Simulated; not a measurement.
# AlGaN2 (P3m1):Al_i (6-fold void), thermodynamic levels from a 72-atom cell

Aim: at which Fermi levels does Al_i (6-fold void) in AlGaN2 (P3m1) change its charge? The model is a cell of 72 host atoms with 1 Al put in.

Calculated with an electronic-structure code; place-levels on PBEsol runs: charge-transition levels and formation energies with image-charge correction and potential alignment at the atomic sites.

## (1) The structure

The cell holds 73 atoms: 19 Al, 18 Ga and 36 N. Cell: a = 9.440 Å, b = 9.440 Å, c = 10.193 Å, α = 90.0°, β = 90.0°, γ = 120.0°. It derives from AlGaN2 (space group P3m1). Nearest the centre at fractional (0.209, 0.271, 0.152): Al73 at 0.00 Å, N3 at 1.86 Å, N11 at 1.86 Å, Al37 at 1.86 Å, Ga2 at 1.86 Å, Ga10 at 1.86 Å, N36 at 1.93 Å, N51 at 2.80 Å.

Coordinates:

```xyz
73
Lattice="9.4401 0.0000 0.0000 -4.7200 8.1753 0.0000 0.0000 0.0000 10.1926" Properties=species:S:1:pos:R:3 pbc="T T T"
Al    0.0000    0.0000    5.0939
Ga    1.5733    0.9084    2.5339
N     1.5733    0.9084    0.5736
N     0.0000    0.0000    3.1959
Al    0.0000    0.0000   10.1902
Ga    1.5733    0.9084    7.6302
N     1.5733    0.9084    5.6700
N     0.0000    0.0000    8.2923
Al   -1.5733    2.7251    5.0939
Ga    0.0000    3.6335    2.5339
N     0.0000    3.6335    0.5736
N    -1.5733    2.7251    3.1959
Al   -1.5733    2.7251   10.1902
Ga    0.0000    3.6335    7.6302
N     0.0000    3.6335    5.6700
N    -1.5733    2.7251    8.2923
Al   -3.1467    5.4502    5.0939
Ga   -1.5733    6.3586    2.5339
N    -1.5733    6.3586    0.5736
N    -3.1467    5.4502    3.1959
Al   -3.1467    5.4502   10.1902
Ga   -1.5733    6.3586    7.6302
N    -1.5733    6.3586    5.6700
N    -3.1467    5.4502    8.2923
Al    3.1467    0.0000    5.0939
Ga    4.7200    0.9084    2.5339
N     4.7200    0.9084    0.5736
N     3.1467    0.0000    3.1959
Al    3.1467    0.0000   10.1902
Ga    4.7200    0.9084    7.6302
N     4.7200    0.9084    5.6700
N     3.1467    0.0000    8.2923
Al    1.5733    2.7251    5.0939
Ga    3.1467    3.6335    2.5339
N     3.1467    3.6335    0.5736
N     1.5733    2.7251    3.1959
Al    1.5733    2.7251   10.1902
Ga    3.1467    3.6335    7.6302
N     3.1467    3.6335    5.6700
N     1.5733    2.7251    8.2923
Al    0.0000    5.4502    5.0939
Ga    1.5733    6.3586    2.5339
N     1.5733    6.3586    0.5736
N     0.0000    5.4502    3.1959
Al    0.0000    5.4502   10.1902
Ga    1.5733    6.3586    7.6302
N     1.5733    6.3586    5.6700
N     0.0000    5.4502    8.2923
Al    6.2934    0.0000    5.0939
Ga    7.8667    0.9084    2.5339
N     7.8667    0.9084    0.5736
N     6.2934    0.0000    3.1959
Al    6.2934    0.0000   10.1902
Ga    7.8667    0.9084    7.6302
N     7.8667    0.9084    5.6700
N     6.2934    0.0000    8.2923
Al    4.7200    2.7251    5.0939
Ga    6.2934    3.6335    2.5339
N     6.2934    3.6335    0.5736
N     4.7200    2.7251    3.1959
Al    4.7200    2.7251   10.1902
Ga    6.2934    3.6335    7.6302
N     6.2934    3.6335    5.6700
N     4.7200    2.7251    8.2923
Al    3.1467    5.4502    5.0939
Ga    4.7200    6.3586    2.5339
N     4.7200    6.3586    0.5736
N     3.1467    5.4502    3.1959
Al    3.1467    5.4502   10.1902
Ga    4.7200    6.3586    7.6302
N     4.7200    6.3586    5.6700
N     3.1467    5.4502    8.2923
Al    0.6945    2.2177    1.5518
```

Screening for the image-charge correction: ε∞ = (5.11, 5.11, 5.28), ε0 = (9.11, 9.11, 10.27), from a response run on this crystal (DFPT, PBEsol) at that run's own cell.

The cell's shortest repeat is 9.4 Å.

## (2) What was run first

Levels follow from differences of total energies between charge states, each relaxed by itself.

Each atom starts 0.05 Å or so off its site in a random direction: a symmetric start keeps its symmetry, and would miss off-centre moves and Jahn–Teller distortions. Forces are taken at one point at (¼, ¼, ¼). The cell holds 1 electron fewer than the neutral one, with a uniform background that keeps it neutral on the whole.

The sampling was tested on the host first: at the k-points planned (1x1x1 shifted 0.25 0.25 0.25) its energy lies -0.020 eV an atom from the dense-mesh value, under the bound of 0.02 eV set for this test; that bounds the host's error, not the defect's.

One of the inputs; charge, spin and start change from state to state.

qp1.relax/input.yaml reads:

```yaml
crystal:
  lattice:
    - [9.44005648, 0.0, 0.0]
    - [-4.72002824, 8.17532872, 0.0]
    - [0.0, 0.0, 10.19263602]
  atoms:
    - { symbol: Al, position: [0.0, 0.0, 0.49976451] }
    - { symbol: Ga, position: [0.22222222, 0.11111111, 0.24860215] }
    - { symbol: "N", position: [0.22222222, 0.11111111, 0.05627952] }
    - { symbol: "N", position: [0.0, 0.0, 0.31355382] }
    - { symbol: Al, position: [0.0, 0.0, 0.99976451] }
    - { symbol: Ga, position: [0.22222222, 0.11111111, 0.74860215] }
    - { symbol: "N", position: [0.22222222, 0.11111111, 0.55627952] }
    - { symbol: "N", position: [0.0, 0.0, 0.81355382] }
    - { symbol: Al, position: [0.0, 0.33333333, 0.49976451] }
    - { symbol: Ga, position: [0.22222222, 0.44444444, 0.24860215] }
    - { symbol: "N", position: [0.22222222, 0.44444444, 0.05627952] }
    - { symbol: "N", position: [0.0, 0.33333333, 0.31355382] }
    - { symbol: Al, position: [0.0, 0.33333333, 0.99976451] }
    - { symbol: Ga, position: [0.22222222, 0.44444444, 0.74860215] }
    - { symbol: "N", position: [0.22222222, 0.44444444, 0.55627952] }
    - { symbol: "N", position: [0.0, 0.33333333, 0.81355382] }
    - { symbol: Al, position: [0.0, 0.66666667, 0.49976451] }
    - { symbol: Ga, position: [0.22222222, 0.77777778, 0.24860215] }
    - { symbol: "N", position: [0.22222222, 0.77777778, 0.05627952] }
    - { symbol: "N", position: [0.0, 0.66666667, 0.31355382] }
    - { symbol: Al, position: [0.0, 0.66666667, 0.99976451] }
    - { symbol: Ga, position: [0.22222222, 0.77777778, 0.74860215] }
    - { symbol: "N", position: [0.22222222, 0.77777778, 0.55627952] }
    - { symbol: "N", position: [0.0, 0.66666667, 0.81355382] }
    - { symbol: Al, position: [0.33333333, 0.0, 0.49976451] }
    - { symbol: Ga, position: [0.55555556, 0.11111111, 0.24860215] }
    - { symbol: "N", position: [0.55555556, 0.11111111, 0.05627952] }
    - { symbol: "N", position: [0.33333333, 0.0, 0.31355382] }
    - { symbol: Al, position: [0.33333333, 0.0, 0.99976451] }
    - { symbol: Ga, position: [0.55555556, 0.11111111, 0.74860215] }
    - { symbol: "N", position: [0.55555556, 0.11111111, 0.55627952] }
    - { symbol: "N", position: [0.33333333, 0.0, 0.81355382] }
    - { symbol: Al, position: [0.33333333, 0.33333333, 0.49976451] }
    - { symbol: Ga, position: [0.55555556, 0.44444444, 0.24860215] }
    - { symbol: "N", position: [0.55555556, 0.44444444, 0.05627952] }
    - { symbol: "N", position: [0.33333333, 0.33333333, 0.31355382] }
    - { symbol: Al, position: [0.33333333, 0.33333333, 0.99976451] }
    - { symbol: Ga, position: [0.55555556, 0.44444444, 0.74860215] }
    - { symbol: "N", position: [0.55555556, 0.44444444, 0.55627952] }
    - { symbol: "N", position: [0.33333333, 0.33333333, 0.81355382] }
    - { symbol: Al, position: [0.33333333, 0.66666667, 0.49976451] }
    - { symbol: Ga, position: [0.55555556, 0.77777778, 0.24860215] }
    - { symbol: "N", position: [0.55555556, 0.77777778, 0.05627952] }
    - { symbol: "N", position: [0.33333333, 0.66666667, 0.31355382] }
    - { symbol: Al, position: [0.33333333, 0.66666667, 0.99976451] }
    - { symbol: Ga, position: [0.55555556, 0.77777778, 0.74860215] }
    - { symbol: "N", position: [0.55555556, 0.77777778, 0.55627952] }
    - { symbol: "N", position: [0.33333333, 0.66666667, 0.81355382] }
    - { symbol: Al, position: [0.66666667, 0.0, 0.49976451] }
    - { symbol: Ga, position: [0.88888889, 0.11111111, 0.24860215] }
    - { symbol: "N", position: [0.88888889, 0.11111111, 0.05627952] }
    - { symbol: "N", position: [0.66666667, 0.0, 0.31355382] }
    - { symbol: Al, position: [0.66666667, 0.0, 0.99976451] }
    - { symbol: Ga, position: [0.88888889, 0.11111111, 0.74860215] }
    - { symbol: "N", position: [0.88888889, 0.11111111, 0.55627952] }
    - { symbol: "N", position: [0.66666667, 0.0, 0.81355382] }
    - { symbol: Al, position: [0.66666667, 0.33333333, 0.49976451] }
    - { symbol: Ga, position: [0.88888889, 0.44444444, 0.24860215] }
    - { symbol: "N", position: [0.88888889, 0.44444444, 0.05627952] }
    - { symbol: "N", position: [0.66666667, 0.33333333, 0.31355382] }
    - { symbol: Al, position: [0.66666667, 0.33333333, 0.99976451] }
    - { symbol: Ga, position: [0.88888889, 0.44444444, 0.74860215] }
    - { symbol: "N", position: [0.88888889, 0.44444444, 0.55627952] }
    - { symbol: "N", position: [0.66666667, 0.33333333, 0.81355382] }
    - { symbol: Al, position: [0.66666667, 0.66666667, 0.49976451] }
    - { symbol: Ga, position: [0.88888889, 0.77777778, 0.24860215] }
    - { symbol: "N", position: [0.88888889, 0.77777778, 0.05627952] }
    - { symbol: "N", position: [0.66666667, 0.66666667, 0.31355382] }
    - { symbol: Al, position: [0.66666667, 0.66666667, 0.99976451] }
    - { symbol: Ga, position: [0.88888889, 0.77777778, 0.74860215] }
    - { symbol: "N", position: [0.88888889, 0.77777778, 0.55627952] }
    - { symbol: "N", position: [0.66666667, 0.66666667, 0.81355382] }
    - { symbol: Al, position: [0.209209, 0.271271, 0.152244] }
  host:
    repeats: [3, 3, 2]
    atoms:
      - { symbol: Al, position: [0.0, 0.0, 0.99952902] }
      - { symbol: Ga, position: [0.66666667, 0.33333333, 0.4972043] }
      - { symbol: "N", position: [0.66666667, 0.33333333, 0.11255905] }
      - { symbol: "N", position: [0.0, 0.0, 0.62710764] }
total_charge: 1
basis:
  ecutwfc: 420
  xc_grid: 2
hamiltonian:
  xc: pbesol
kpoints:
  mp_grid: { grid: [1, 1, 1], shift: [0.25, 0.25, 0.25] }
scf:
  occupations: { method: fixed }
  max_iter: 80
output:
  forces: true
  charged_corrections:
    epsilon: [5.11, 5.11, 5.28]
    static_epsilon: [9.11, 9.11, 10.27]
    defect_position: [0.209209, 0.271271, 0.152244]
relax:
  f_tol: 0.02
  max_steps: 80
  random_displacement: { amplitude: 0.05, seed: 3784 }
checkpoint:
  write: "../qp1.relax.run"
  compress: false
  write_wavefunctions: true
  write_every: 100000
```

Run with:

```bash
dft run input.yaml --threads 4 --pin off --max-ram 7536MiB --backend cpu --events-out ev --progress --plain --runs-dir out
```

Defect states can disperse in a cell of this size, so the energy is taken again at a 2×2×2 shifted mesh, on the relaxed structure.

The run of this state that the levels use, under PBEsol:

qp1.point/input.yaml reads:

```yaml
crystal:
  checkpoint: "../qp1.relax.run"
  host: checkpoint
total_charge: 1
basis:
  ecutwfc: 420
  xc_grid: 2
hamiltonian:
  xc: pbesol
kpoints:
  mp_grid: { grid: [2, 2, 2], shift: [0.5, 0.5, 0.5] }
scf:
  occupations: { method: fermi_dirac, width: 0.01 }
  max_iter: 80
output:
  forces: true
  eigenvalues: true
  charged_corrections:
    epsilon: [5.11, 5.11, 5.28]
    static_epsilon: [9.11, 9.11, 10.27]
    defect_position: [0.209209, 0.271271, 0.152244]
  eigenstates: { localisation: true }
  populations: true
  band_densities: [{ bands: [v1, v1] }, { bands: [c1, c1] }]
  write_density: true
  write_potential: true
  volumetric_format: npy
  elf: true
checkpoint:
  read: "../qp1.relax.run"
  write: "../qp1.point.run"
  compress: false
  write_wavefunctions: false
  write_every: 100000
```

Relaxations under PBEsol at one point at (¼, ¼, ¼); times on 4 threads of Arm Neoverse V2, shared host:

```tsv
charge	moment (μB)	occupations	outcome	steps	largest displacement against the far atoms (Å)	time
0	1	fixed	converged	15	0.64	4.8 min
+1	0	fixed	converged	18	0.80	2.7 min
+2	1	fixed	converged	11	0.86	3.2 min
+3	0	fixed	converged	9	0.80	86 s
```

Single points under PBEsol at a 2×2×2 shifted mesh; times on 4 threads of Arm Neoverse V2, shared host:

```tsv
charge	moment (μB)	occupations	outcome	time
0	1	fermi-dirac	converged	2.2 min
+1	0	fermi-dirac	converged	69 s
+2	1	fermi-dirac	converged	2.5 min
+3	0	fermi-dirac	converged	67 s
```

Distances (Å) from Al73 to the nearest atoms after relaxation with PBEsol:

```tsv
charge	moment (μB)	1.	2.	3.	4.	5.	6.
0	1	N 1.92	N 1.93	N 2.06	Ga 2.35	Ga 2.36	Al 2.39
+1	0	N 1.86	N 1.95	N 1.95	Ga 2.28	Al 2.40	Al 2.40
+2	1	N 1.88	N 1.88	N 1.88	Ga 2.43	Ga 2.43	Ga 2.43
+3	0	N 1.91	N 1.91	N 1.91	Ga 2.37	Ga 2.38	Ga 2.38
```

(Part 1 of 2 ends here.)

[Logs are printed without paths, hosts, clocks, repeated set-up lines and the standing remarks that a program may print on its own settings, such as how far it seeks lower states.]

[Hosts, paths, dates, database ids (printed as entryN), source tags and the programs' standing remarks are cut or masked in the printed files.]

[Where a table of states has a column of steps, it counts the stored structures, which are thinned; the runs took as many ionic steps or more.]

[A defect's name tells the site on which it was built; relaxed atoms can leave that site.]

[For some hosts the program warned that the k-mesh of the response run may be too coarse for force constants and the static dielectric constant; such warnings are not shown here.]
